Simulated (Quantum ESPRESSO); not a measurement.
# Angle-resolved view of the (100) face of bcc Cs (6-atom slab)

Wanted: the bands by layer, the work function or ionisation potential, and valence spectra of the (100) face of bcc Cs (6-atom slab). Spin–orbit coupling is left out of the bands unless a step names it.

Calculated with Quantum ESPRESSO 7.5; DFT, PBEsol, plane waves, ultrasoft GBRV pseudopotentials, scalar-relativistic.

## Step 1: Set-up

Symmetry: Im-3m, No. 229, cubic system. The conventional cell has a = 6.067 Å, b = 6.067 Å, c = 6.067 Å, α = 90.00°, β = 90.00°, γ = 90.00°.

## Step 2: The crystal that the slab is cut from

The crystal itself, as given and without relaxation, is the reference for what the surface changes.

The input, scf.in:

```
&control
  calculation = 'scf'
  prefix = 'pes'
  outdir = './tmp'
  pseudo_dir = './pp'
  tprnfor = .true.
  tstress = .true.
/
&system
  ibrav = 0
  nat = 1
  ntyp = 1
  ecutwfc = 40.0
  ecutrho = 200.0
  occupations = 'smearing'
  nbnd = 9
  smearing = 'fd'
  degauss = 0.00367
/
&electrons
  conv_thr = 6e-09
  mixing_beta = 0.5
  electron_maxstep = 120
/
ATOMIC_SPECIES
Cs 132.9055 cs_pbesol_v1.uspp.F.UPF
CELL_PARAMETERS angstrom
 -3.033500000 3.033500000 3.033500000
 3.033500000 -3.033500000 3.033500000
 3.033500000 3.033500000 -3.033500000
ATOMIC_POSITIONS crystal
Cs 0.000000000 0.000000000 0.000000000
K_POINTS automatic
6 6 6 0 0 0
```

Started as:

```console
> OMP_NUM_THREADS=1 mpirun -n 4 pw.x -nk 4 -in scf.in > scf.out
```

What it wrote:

```text
Program PWSCF v.7.5 starts

     This program is part of the open-source Quantum ESPRESSO suite
     for quantum simulation of materials; please cite
         "P. Giannozzi et al., J. Phys.:Condens. Matter 21 395502 (2009);
         "P. Giannozzi et al., J. Phys.:Condens. Matter 29 465901 (2017);
         "P. Giannozzi et al., J. Chem. Phys. 152 154105 (2020);
          URL
     in publications or presentations arising from this work. More details at

     Parallel version (MPI & OpenMP), running on       4 processor cores
     Number of MPI processes:                 4
     Threads/MPI process:                     1

     MPI processes distributed on     1 nodes
     33176 MiB available memory on the printing compute node when the environment starts

     Current dimensions of program PWSCF are:
     Max number of different atomic species (ntypx) = 10
     Max number of k-points (npk) =  40000
     Max angular momentum in pseudopotentials (lmaxx) =  4
     Message from routine setup:
     using ibrav=0 with symmetry is DISCOURAGED, use correct ibrav instead

     K-points division:     npool     =       4
     Subspace diagonalization in iterative solution of the eigenvalue problem:
     a serial algorithm will be used

     G-vector sticks info
     --------------------
     sticks:   dense  smooth     PW     G-vecs:    dense   smooth      PW
     Sum        1481    1175    395                35913    25699    4921

     Using Slab Decomposition

     bravais-lattice index     =            0
     lattice parameter (alat)  =       9.9290  a.u.
     unit-cell volume          =     753.5093 (a.u.)^3
     number of atoms/cell      =            1
     number of atomic types    =            1
     number of electrons       =         9.00
     number of Kohn-Sham states=            9
     kinetic-energy cutoff     =      40.0000  Ry
     charge density cutoff     =     200.0000  Ry
     scf convergence threshold =      6.0E-09
     mixing beta               =       0.5000
     number of iterations used =            8  plain     mixing
     Exchange-correlation= SLA  PW   PSX  PSC
                           (   1   4  10   8   0   0   0)

     celldm(1)=   9.928954  celldm(2)=   0.000000  celldm(3)=   0.000000
     celldm(4)=   0.000000  celldm(5)=   0.000000  celldm(6)=   0.000000

     crystal axes: (cart. coord. in units of alat)
               a(1) = (  -0.577350   0.577350   0.577350 )
               a(2) = (   0.577350  -0.577350   0.577350 )
               a(3) = (   0.577350   0.577350  -0.577350 )

     reciprocal axes: (cart. coord. in units 2 pi/alat)
               b(1) = ( -0.000000  0.866025  0.866025 )
               b(2) = (  0.866025 -0.000000  0.866025 )
               b(3) = (  0.866025  0.866025  0.000000 )

     PseudoPot. # 1 for Cs read from file:
     ./pp/cs_pbesol_v1.uspp.F.UPF
     Pseudo is Ultrasoft + core correction, Zval =  9.0
     Generated by new atomic code, or converted to UPF format
     Using radial grid of  905 points,  6 beta functions with:
                l(1) =   0
                l(2) =   0
                l(3) =   1
                l(4) =   1
                l(5) =   2
                l(6) =   2
     Q(r) pseudized with  6 coefficients,  rinner =    1.500   1.500   1.500
                                                       1.500   1.500

     atomic species   valence    mass     pseudopotential
     Cs                9.00   132.90550     Cs( 1.00)

     48 Sym. Ops., with inversion, found

   Cartesian axes

     site n.     atom                  positions (alat units)
         1        Cs     tau(   1) = (   0.0000000   0.0000000   0.0000000  )

     number of k points=    16  Fermi-Dirac smearing, width (Ry)=  0.0037
                       cart. coord. in units 2pi/alat
        k(    1) = (   0.0000000   0.0000000   0.0000000), wk =   0.0092593
        k(    2) = (   0.1443376   0.1443376   0.0000000), wk =   0.1111111
        k(    3) = (   0.2886751   0.2886751   0.0000000), wk =   0.1111111
        k(    4) = (  -0.4330127  -0.4330127   0.0000000), wk =   0.0555556
        k(    5) = (   0.2886751   0.1443376   0.1443376), wk =   0.2222222
        k(    6) = (   0.4330127   0.2886751   0.1443376), wk =   0.4444444
        k(    7) = (   0.5773503   0.2886751   0.2886751), wk =   0.0740741
        k(    8) = (   0.2886751   0.2886751   0.2886751), wk =   0.0740741
        k(    9) = (   0.4330127   0.4330127   0.2886751), wk =   0.1111111
        k(   10) = (   0.0000000   0.0000000   0.2886751), wk =   0.0555556
        k(   11) = (  -0.0000000  -0.1443376   0.4330127), wk =   0.2222222
        k(   12) = (  -0.8660254  -0.2886751  -0.2886751), wk =   0.1111111
        k(   13) = (  -0.7216878  -0.1443376  -0.2886751), wk =   0.2222222
        k(   14) = (  -0.0000000  -0.0000000   0.5773503), wk =   0.0555556
        k(   15) = (  -0.8660254  -0.1443376  -0.1443376), wk =   0.1111111
        k(   16) = (  -0.8660254  -0.8660254  -0.8660254), wk =   0.0092593

     Dense  grid:    35913 G-vectors     FFT dimensions: (  45,  45,  45)

     Smooth grid:    25699 G-vectors     FFT dimensions: (  40,  40,  40)

     Estimated max dynamical RAM per process >      53.08 MB

     Estimated total dynamical RAM >     186.03 MB

     Check: negative core charge=   -0.000001

     Initial potential from superposition of free atoms

     starting charge       8.9623, renormalised to       9.0000
     Starting wfcs are   13 randomized atomic wfcs

     total cpu time spent up to now is        1.1 secs

     per-process dynamical memory:    25.9 Mb

     Self-consistent Calculation

     iteration #  1     ecut=    40.00 Ry     beta= 0.50
     Davidson diagonalization with overlap
     ethr =  1.00E-02,  avg # of iterations =  2.2

     Threshold (ethr) on eigenvalues was too large:
     Diagonalizing with lowered threshold

     Davidson diagonalization with overlap
     ethr =  1.54E-05,  avg # of iterations =  6.4

     total cpu time spent up to now is        1.5 secs

     total energy              =     -62.89377113 Ry
     estimated scf accuracy    <       0.00152716 Ry

     iteration #  2     ecut=    40.00 Ry     beta= 0.50
     Davidson diagonalization with overlap
     ethr =  1.70E-05,  avg # of iterations =  1.9

     total cpu time spent up to now is        1.7 secs

     total energy              =     -62.89392331 Ry
     estimated scf accuracy    <       0.00014697 Ry

     iteration #  3     ecut=    40.00 Ry     beta= 0.50
     Davidson diagonalization with overlap
     ethr =  1.63E-06,  avg # of iterations =  2.3

     total cpu time spent up to now is        1.8 secs

     total energy              =     -62.89395077 Ry
     estimated scf accuracy    <       0.00001590 Ry

     iteration #  4     ecut=    40.00 Ry     beta= 0.50
     Davidson diagonalization with overlap
     ethr =  1.77E-07,  avg # of iterations =  3.3

     total cpu time spent up to now is        2.0 secs

     total energy              =     -62.89395362 Ry
     estimated scf accuracy    <       0.00000018 Ry

     iteration #  5     ecut=    40.00 Ry     beta= 0.50
     Davidson diagonalization with overlap
     ethr =  1.98E-09,  avg # of iterations =  4.1

     total cpu time spent up to now is        2.2 secs

     total energy              =     -62.89395386 Ry
     estimated scf accuracy    <       0.00000006 Ry

     iteration #  6     ecut=    40.00 Ry     beta= 0.50
     Davidson diagonalization with overlap
     ethr =  6.21E-10,  avg # of iterations =  2.0

     total cpu time spent up to now is        2.4 secs

     total energy              =     -62.89395386 Ry
     estimated scf accuracy    <       0.00000002 Ry

     iteration #  7     ecut=    40.00 Ry     beta= 0.50
     Davidson diagonalization with overlap
     ethr =  2.19E-10,  avg # of iterations =  1.4

     total cpu time spent up to now is        2.6 secs

     End of self-consistent calculation

          k = 0.0000 0.0000 0.0000 (  3151 PWs)   bands (ev):

   -21.5537  -8.2627  -8.2627  -8.2627   0.5720   4.8048   4.8048   4.8048
     5.6999

          k = 0.1443 0.1443 0.0000 (  3208 PWs)   bands (ev):

   -21.5518  -8.3021  -8.2754  -8.2628   0.8815   4.4392   4.5097   5.1172
     5.4600

          k = 0.2887 0.2887 0.0000 (  3214 PWs)   bands (ev):

   -21.5479  -8.3784  -8.3007  -8.2629   1.6710   3.6457   4.0951   5.6263
     5.7911

          k =-0.4330-0.4330 0.0000 (  3208 PWs)   bands (ev):

   -21.5460  -8.4153  -8.3132  -8.2630   2.3089   3.1890   3.9331   5.5366
     6.1669

          k = 0.2887 0.1443 0.1443 (  3224 PWs)   bands (ev):

   -21.5489  -8.3539  -8.2915  -8.2717   1.4435   3.9101   4.1227   5.3527
     5.6822

          k = 0.4330 0.2887 0.1443 (  3209 PWs)   bands (ev):

   -21.5460  -8.3962  -8.3214  -8.2749   2.3102   3.3313   3.8180   5.4382
     5.9857

          k = 0.5774 0.2887 0.2887 (  3222 PWs)   bands (ev):

   -21.5451  -8.3680  -8.3680  -8.2820   3.1358   3.1956   3.1956   5.6697
     5.8697

          k = 0.2887 0.2887 0.2887 (  3208 PWs)   bands (ev):

   -21.5468  -8.3832  -8.2972  -8.2972   2.1801   3.5867   3.5867   6.0154
     6.0159

          k = 0.4330 0.4330 0.2887 (  3216 PWs)   bands (ev):

   -21.5457  -8.3763  -8.3318  -8.3001   2.9287   3.1967   3.4937   5.1943
     6.1517

          k = 0.0000 0.0000 0.2887 (  3223 PWs)   bands (ev):

   -21.5500  -8.3098  -8.2887  -8.2887   1.1766   4.4924   4.5560   4.5560
     5.1504

          k =-0.0000-0.1443 0.4330 (  3213 PWs)   bands (ev):

   -21.5463  -8.3714  -8.3149  -8.2921   1.9335   3.6249   4.3206   4.7659
     5.9270

          k =-0.8660-0.2887-0.2887 (  3222 PWs)   bands (ev):

   -21.5445  -8.4044  -8.3278  -8.2907   2.6134   3.1124   4.1917   4.6249
     5.9819

          k =-0.7217-0.1443-0.2887 (  3238 PWs)   bands (ev):

   -21.5438  -8.3855  -8.3513  -8.3018   2.7093   3.2520   3.8530   5.1237
     5.4719

          k =-0.0000-0.0000 0.5774 (  3244 PWs)   bands (ev):

   -21.5431  -8.3635  -8.3429  -8.3429   2.5224   3.3293   4.7364   4.7364
     5.0131

          k =-0.8660-0.1443-0.1443 (  3232 PWs)   bands (ev):

   -21.5415  -8.3823  -8.3568  -8.3448   2.9800   3.0054   4.4372   4.8504
     5.5567

          k =-0.8660-0.8660-0.8660 (  3300 PWs)   bands (ev):

   -21.5400  -8.3712  -8.3712  -8.3712   2.9227   2.9227   5.3420   5.3421
     5.3421

     the Fermi energy is     2.2903 ev

!    total energy              =     -62.89395386 Ry
     estimated scf accuracy    <          6.5E-10 Ry
     smearing contrib. (-TS)   =      -0.00134731 Ry
     internal energy E=F+TS    =     -62.89260656 Ry

     The total energy is F=E-TS. E is the sum of the following terms:
     one-electron contribution =     -17.11905872 Ry
     hartree contribution      =       9.88834302 Ry
     xc contribution           =     -29.95070700 Ry
     ewald contribution        =     -25.71118386 Ry

     convergence has been achieved in   7 iterations

     Forces acting on atoms (cartesian axes, Ry/au):

     atom    1 type  1   force =     0.00000000    0.00000000    0.00000000

     Total force =     0.000000     Total SCF correction =     0.000000

     Computing stress (Cartesian axis) and pressure

          total   stress  (Ry/bohr**3)                   (kbar)     P=       -0.48
  -0.00000329   0.00000000   0.00000000           -0.48        0.00        0.00
   0.00000000  -0.00000329   0.00000000            0.00       -0.48        0.00
   0.00000000   0.00000000  -0.00000329            0.00        0.00       -0.48

     XML data file, charge density, pseudopotentials, collected wavefunctions

     Called by init_run:

     Called by electrons:

     Called by c_bands:

     Called by *egterg:

     Called by h_psi:
                                        0.00s GPU  (     130 calls)

     General routines

     Parallel routines

=------------------------------------------------------------------------------=
   JOB DONE.
=------------------------------------------------------------------------------=
```

It took 3.6 s on 4 MPI ranks of Intel Xeon Platinum 8488C (Sapphire Rapids), shared host; 13 s of CPU time.

Numbers from this step:

```yaml
free_energy: -855.7158 eV
fermi_energy: 2.290 eV
pressure: -0.048 GPa
```

The run ends at a pressure of -0.05 GPa.

[end of part 1 of 6]

[Logs are printed without paths, hosts, clocks, repeated set-up lines and the standing remarks that a program may print on its own settings, such as how far it seeks lower states.]

[Hosts, paths, dates, database ids (printed as entryN), source tags and the programs' standing remarks are cut or masked in the printed files.]

[Maps of the electrostatic potential energy from the unnamed code leave out the sawtooth potential of an applied field or a dipole correction, so their vacuum need not be flat; work functions include it.]
